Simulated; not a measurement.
# Au_Zn in ZnS (F-43m), charge +1, part 2 of 2

Wanted: the geometry of Au_Zn at charge +1 in ZnS (F-43m), and the states that it brings. We take a cell of 54 host atoms with 1 Zn taken out and 1 Au put in.

Plane-wave PAW DFT, r2SCAN; relaxation and single points of a defect supercell at fixed charge in a uniform background.

So far. Step 2 (Geometry, r2SCAN): After 60 cycles the residual stands at 0.11, against 0.18 at cycle 31 and a least value of 0.093. The cap of 60 cycles in the input ended the loop.

## Step 4: Single point

Level of this step: plane-wave PAW DFT, r2SCAN; single point of a charged defect supercell on the structure relaxed with r2SCAN; PAW set soft_1.

The relaxed structure is kept and the sampling changed to a 2×2×2 shifted mesh. This run also reports how far each state near the gap is spread.

The sampling is now a 2×2×2 shifted mesh.

File qp1.point/input.yaml:

```yaml
crystal:
  checkpoint: "../qp1.relax_smeared.run"
  host: checkpoint
total_charge: 1
basis:
  ecutwfc: 500
  xc_grid: 2
hamiltonian:
  xc: r2scan
  pseudopotentials: { kind: paw, paw: { folder: soft_1 } }
kpoints:
  mp_grid: { grid: [2, 2, 2], shift: [0.5, 0.5, 0.5] }
scf:
  occupations: { method: fermi_dirac, width: 0.01 }
  max_iter: 60
output:
  forces: true
  eigenvalues: true
  charged_corrections:
    epsilon: 6.09
    static_epsilon: 9.21
    defect_position: [0.666667, 0.333333, 0.666667]
  eigenstates: { localisation: true }
  populations: true
  band_densities: [{ bands: [v1, v1] }, { bands: [c1, c1] }]
  write_density: true
  write_potential: true
  volumetric_format: npy
checkpoint:
  read: "../qp1.relax_smeared.run"
  write: "../qp1.point.run"
  compress: false
  write_wavefunctions: false
  write_every: 100000
```

Run with:

```
> dft run input.yaml --threads 4 --pin off --max-ram 15073MiB --backend cpu --events-out ev --progress --plain --runs-dir out
```

Numbers of over 12 decimals in the logs are rounded to 6 here.

Output:

```text
[...]
crystal.checkpoint: the structure is that of <dir>, a `relax` run, at its step 6: its result, under r2scan at a charge of 1 e; 54 atoms read, 0 with a starting moment; crystal.structure_sha256 for this input is
[...]
Crystal: 54 atoms, lattice volume = 1057.178 Å³
Basis set: ecut = 500 eV, 26813 PW (Γ), exchange–correlation on 180×180×180 points (8 copies of the dense FFT grid, shifted against one another)
Bands: 300, of which v1, the nominal top of the filled ones, is band 246 counted from 1 (245 counted from 0)
Symmetry: 1 space group operations
[...]
k-points: 4 of 8 (time reversal used)
[...]
Stability of the state it starts from, as read at its close in the unpolarized treatment: not read negative (Ritz values of 1 − χ₀K, real part plus size of imaginary part, from 1.1 to 1.2, by its mixing steps under no symmetry)
[...]
SCF iter  18: F=-124145.431996 eV  HF=-124145.431996 eV  |F-HF|=6.70e-8  |Δ(HF+E_count)|=   3.89e-9  Δρ=1.79e-6  dr2=7.39e-8  dr2_τ=3.64e-10  ethr=2.03e-11  ⟨swp⟩=20.2  Hψ=11201  notcnv=0
SCF 1 converged in 18 iterations: F = -124145.431996 eV  dr2 = 7.39e-8
[...]
SCF converged after 18 iterations
Free energy (F): -124145.431996 eV
[...]
Internal energy: -124145.421921 eV  (E = F + TS)
E sigma→0 (E₀):  -124145.426958 eV
Entropy (-TS):   -0.010075 eV (-0.187 meV/atom)
Fermi energy:    5.843660 eV
[...]
--- Forces (eV/Å), atoms counted from 1 ---
  atom   1  Zn     0.02045229     0.01841867     0.02229824
  atom   2  S     -0.02132479     0.01587771    -0.02295310
  [... 2 atoms left out ...]
  atom   5  Zn     0.02612516     0.02786579     0.00377336
  [... 3 atoms left out ...]
  atom   9  Zn     0.02462016     0.01035157     0.03023834
  [... 12 atoms left out ...]
  atom  22  S      0.03852694     0.03178613     0.04465174
  [... 1 atom left out ...]
  atom  24  S     -0.06156590    -0.06188708    -0.02063042
  atom  25  Zn     0.03044936     0.01275749     0.02956665
  [... 2 atoms left out ...]
  atom  28  S     -0.06735418    -0.02481413    -0.06541499
  [... 8 atoms left out ...]
  atom  37  Zn     0.00881720     0.03446211     0.02608306
  [... 2 atoms left out ...]
  atom  40  S     -0.01908398    -0.06416255    -0.06153876
  [... 6 atoms left out ...]
  atom  47  Au     0.03406432     0.03257955     0.03501916
  [... 3 atoms left out ...]
  atom  51  Zn     0.00665179     0.02832212     0.03088227
  [... 3 atoms left out ...]
  max |Σ_I F_I| component: 1.21e-3 eV/Å
--- Charged-cell corrections in eV (Makov–Payne, q = +1.000 e, ε = 6.090 of the electrons, 9.210 with the ions) ---
[...]
E_corr1          = +0.335193  (monopole, q²α_M/2εL)
  F Makov-Payne    = n/a  (the rows are of the electrons' constant alone; dft place-levels tells what screens the charge)
[...]
--- Band table (eV) ---
[...]
[... further k-points left out ...]
--- Löwdin populations: 54 sites ---
  site symbol       q [e]
     0     Zn     10.6704
     1      S      7.0846
  [... 2 atoms left out ...]
     4     Zn     10.6679
  [... 3 atoms left out ...]
     8     Zn     10.6681
  [... 12 atoms left out ...]
    21      S      6.9852
  [... 1 atom left out ...]
    23      S      6.9057
    24     Zn     10.6681
  [... 2 atoms left out ...]
    27      S      6.9076
  [... 8 atoms left out ...]
    36     Zn     10.6680
  [... 2 atoms left out ...]
    39      S      6.9067
  [... 6 atoms left out ...]
    46     Au     18.3100
  [... 3 atoms left out ...]
    50     Zn     10.6680
  [... 3 atoms left out ...]
  spilling = 0.010360 (of n_electrons = 492.000000)
--- Band densities, each state counted as filled ---
  window                                       electrons  max residual (eV)  cut levels
  bands: [v1, v1]                               2.000000             4.5e-5           0
  bands: [c1, c1]                               2.000000             4.1e-5           0
```

It took 5 min on 4 threads of Arm Neoverse V1, shared host; peak memory 7.2 GiB.

Under r2SCAN at a 2×2×2 shifted mesh the largest force component on this structure is 0.07 eV/Å.

From eigenstates.tsv, first k-point; energies on the run's zero. The participation number counts the atoms that a state is spread over, of 54; bands count from 0.

```tsv
spin	band	energy (eV)	occupation	participation	largest share on	share
both	239	5.127	2.00	33.6	S14	0.06
both	240	5.220	2.00	36.0	S22	0.06
both	241	5.221	2.00	36.0	S22	0.06
both	242	5.493	2.00	30.0	Au47	0.07
both	243	5.494	2.00	29.9	Au47	0.07
both	244	5.659	2.00	7.4	Au47	0.26
both	245	5.953	0.00	12.5	Au47	0.18
both	246	5.956	0.00	12.5	Au47	0.18
both	247	8.901	0.00	52.8	Au47	0.03
both	248	9.663	0.00	52.0	Zn1	0.03
both	249	9.801	0.00	51.6	Zn41	0.03
```

Löwdin populations of the atoms near the centre, and their excess over far atoms of the same element, which can also hold differences between inequivalent host sites (the log counts sites from 0):

```tsv
atom	distance from the centre (Å)	electrons	excess
Au47	0.09	18.310	-
S40	2.42	6.907	-0.199
S28	2.42	6.908	-0.198
S24	2.42	6.906	-0.200
S22	2.50	6.985	-0.121
Zn9	3.81	10.668	-0.002
Zn37	3.81	10.668	-0.002
Zn25	3.82	10.668	-0.002
```

Valence density in the ac plane at fractional y = 0.333, through the centre, with atoms of Zn and Au within 0.45 Å of it. It is the smooth field of the valence electrons, not physical close to the nuclei.

Values in e/Å³, 13 rows by 16 columns, each cell a mean:
```
 7  1  0  1  1  7  2  0  1  1  4  5  0  0  0  2
 0  0  0  1  1  0  0  0  1  1  0  0  0  0  1  0
 0  0  0  0  0  0  0  0  0  0  0  0  0  0  0  0
 3  0  0  0  2  4  0  0  0  2  5  1  0  0  0  4
13  1  0  0  2 16  2  0  0  2  9  6  1  0  0  5
 0  0  0  1  1  0  0  0  1  1  1  2  0  0  1  0
 0  0  0  0  0  0  0  0  0  0  0  0  0  0  0  0
 0  0  0  0  1  1  0  0  0  0  1  0  0  0  0  1
14  1  0  0  3 18  2  0  0  1 16  6  0  0  0  8
 2  1  0  1  1  2  1  0  1  1  1  2  0  1  1  1
 0  0  0  1  1  0  0  0  0  1  0  0  0  0  1  0
 0  0  0  0  0  0  0  0  0  0  0  0  0  0  0  0
10  0  0  0  3 13  1  0  0  1 13  4  0  0  0  7
```
Columns run along a (11.4 Å), rows up along c (11.4 Å). Atoms in or near the plane, at fractional coordinates: Zn at (0.00, 0.00), Zn at (0.00, 0.33), Zn at (0.00, 0.67), Zn at (0.33, 0.00), Zn at (0.33, 0.33), Zn at (0.33, 0.67), Zn at (0.67, 0.00), Zn at (0.67, 0.33), Au at (0.66, 0.66).

Electrostatic potential energy in the ac plane at fractional y = 0.333, through the centre, with atoms of Zn and Au within 0.45 Å of it. With pseudopotentials it is smooth inside the atoms' cores, unlike the true potential.

Values in eV, 13 rows by 16 columns, each cell a mean:
```
-39 -11   5   1  -5 -36 -23   5   0   1 -24 -35  -1   3   2 -13
  6   7   6  -6  -1   6   6   8  -1  -5   6   6   7   3  -8   3
  9  10  10   7   4   8  10  10   8   4   6  10  10  10   6   4
-20   6  10   5 -25 -27   3  10   7 -18 -29  -6   9  10   0 -33
-50 -11   7   5 -17 -51 -23   7   7  -9 -38 -35   0   7   4 -27
 -2   2   4  -7   1  -1  -1   6  -3   1  -2 -11   2   2  -7   2
  9  10  10   4   3   9  10  10   6   2   8  10  10   9   3   4
 -2   9  10   7 -11  -9   7  10   9  -3 -11   5  10  10   2 -15
-48  -4   8   7 -25 -54 -19   8   8  -9 -52 -34   5   8   2 -42
-21  -5   4  -4   1 -16 -14   5  -2   0 -11 -23   1   1  -3  -3
  9   9   8  -1   0   8   9   9   3  -3   7   8   9   6  -3   4
  6  10  10   7  -1   3  10  10   9   2  -1   8  10  10   5  -2
-37   2  10   6 -30 -45  -7   9   9 -11 -49 -25   7   9   0 -42
```
Columns run along a (11.4 Å; values clipped at the 3rd and 97th percentile), rows up along c (11.4 Å). Atoms in or near the plane, at fractional coordinates: Zn at (0.00, 0.00), Zn at (0.00, 0.33), Zn at (0.00, 0.67), Zn at (0.33, 0.00), Zn at (0.33, 0.33), Zn at (0.33, 0.67), Zn at (0.67, 0.00), Zn at (0.67, 0.33), Au at (0.66, 0.66).

From the caveats of place-levels on the r2SCAN run of this state at a 2×2×2 shifted mesh, each cut to its opening words:

- charge +1: it parts from the run at its places by a charge that spreads by about 1.8 Å along one vector (1.6 Å or more is wide), by the spins about the atoms, where the [...]
- charge +1: its alignment with the host at atomic sites is doubtful: the mean over the far sites moves by -0.0909 eV from their farther parts to their nearer, more than [...]

## Step 5: Results

- charge: +1
- total moment: none, the run has no spin polarisation
- energy gained in the first finished relaxation of this state as set up: 0.71 eV, from the randomly displaced start
- largest displacement from the ideal sites: 0.17 Å
- neighbours of Au47: S 2.41, S 2.45, S 2.45, S 2.45, Zn 3.78, Zn 3.78, Zn 3.79, Zn 3.81, Zn 3.81, Zn 3.82, Zn 3.82, Zn 3.82, Zn 3.82 Å
- move of Au47 off its site: 0.09 Å
- states at the filling edge: filled in part

In words: At charge +1 the cell relaxes by 0.71 eV from its start (a figure that depends in part on that start) in its first finished relaxation; after the last one (r2SCAN) atoms stand up to 0.17 Å from the ideal sites. place-levels (r2SCAN) holds charge +1 at 0 μB (lowest) and 2 μB (0.02 eV over the lowest), and puts (+1/0) at 0.06 eV above the valence top, with a gap of 2.70 eV. The energy fell by 0.706 eV from the randomly displaced start; against the sites as typed, S22 ends farthest off, by 0.17 Å, once the mean shift is taken out. Against a neutral run at the same places, place-levels reads the difference in charge as wide (1.78 Å where it is widest against the cell, wide from 1.62 Å); the carrier so read can be that of either run. Under r2SCAN at a 2×2×2 shifted mesh, some levels at the filling edge are filled in part, under a smearing of 0.01 eV. Fixed occupations did not converge here, and a width of 0.01 eV did. Keep in mind: r2SCAN makes the gap too small and tends to spread out bound carriers; spin–orbit coupling, which can matter with heavy atoms, is left out.

[Logs are printed without paths, hosts, clocks, repeated set-up lines and the standing remarks that a program may print on its own settings, such as how far it seeks lower states.]

[Hosts, paths, dates, database ids (printed as entryN), source tags and the programs' standing remarks are cut or masked in the printed files.]

[A defect's name tells the site on which it was built; relaxed atoms can leave that site.]

[For some hosts the program warned that the k-mesh of the response run may be too coarse for force constants and the static dielectric constant; such warnings are not shown here.]
